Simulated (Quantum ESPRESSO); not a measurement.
## MgS: pressure against volume, fitted and tested on a withheld row

System: MgS, 1 Mg and 1 S in the cell, space group F-43m. From the study “MgS (F-43m): phonon deformation potentials, worked out”.

Method: DFT LDA, scalar-relativistic, plane waves, JTH PAW pseudopotentials (Quantum ESPRESSO 7.5). Settings shared by all rows: cutoff 60 Ry, 8×8×8 k-mesh, fixed occupations, SCF threshold 1.00e-12 Ry.

Each row is one run; the cell is scaled evenly and the fractional positions agree within 0.0002.

The table, with one value held back (times on 4 MPI ranks of Intel Xeon Platinum 8488C (Sapphire Rapids), shared host):

```
volume (Å³/atom)  pressure (GPa)   time
          20.618           4.279  7.6 s
          21.276           1.957  5.1 s
          21.934               ?  7.2 s
          22.592          -1.746  5.5 s
           23.25          -3.216  5.5 s
```

**Question.** Fit the rows given and predict the pressure at volume = 21.934 Å³/atom.

**Law.** The bulk modulus is B = −dP/d ln V, and it changes with volume, so the pressure is fitted as a parabola in u = ln(V/21.934). In symbols, P = c0 + c1 u + c2 u², with pressure in GPa.

**Fit.** Least squares on 4 rows gives c0 = -0.036485, c1 = -61.8606 and c2 = 126.447.

```
volume (Å³/atom)          u  computed      fit  computed − fit
          20.618  -0.061873     4.279   4.2751          0.0039
          21.276  -0.030458     1.957   1.9650         -0.0080
          22.592   0.029558    -1.746  -1.7545          0.0085
           23.25   0.058267    -3.216  -3.2116         -0.0044
```

At V = 21.934, where u = 0, the slope gives B = −dP/d ln V = 61.9 GPa. The fit crosses zero pressure at u = -5.9e-4, V = 21.92 Å³/atom.

**Prediction.** At volume = 21.934 Å³/atom, u = 0, so the law predicts -0.0365 GPa. The computed value is -0.035 GPa, 0.0015 above the prediction. The row lies between fitted rows, so this is an interpolation.

[Host names and launcher messages were left out of these logs when they were recorded.]

[Logs are printed without paths, hosts, clocks, repeated set-up lines and the standing remarks that a program may print on its own settings, such as how far it seeks lower states.]

[Hosts, paths, dates, database ids (printed as entryN), source tags and the programs' standing remarks are cut or masked in the printed files.]
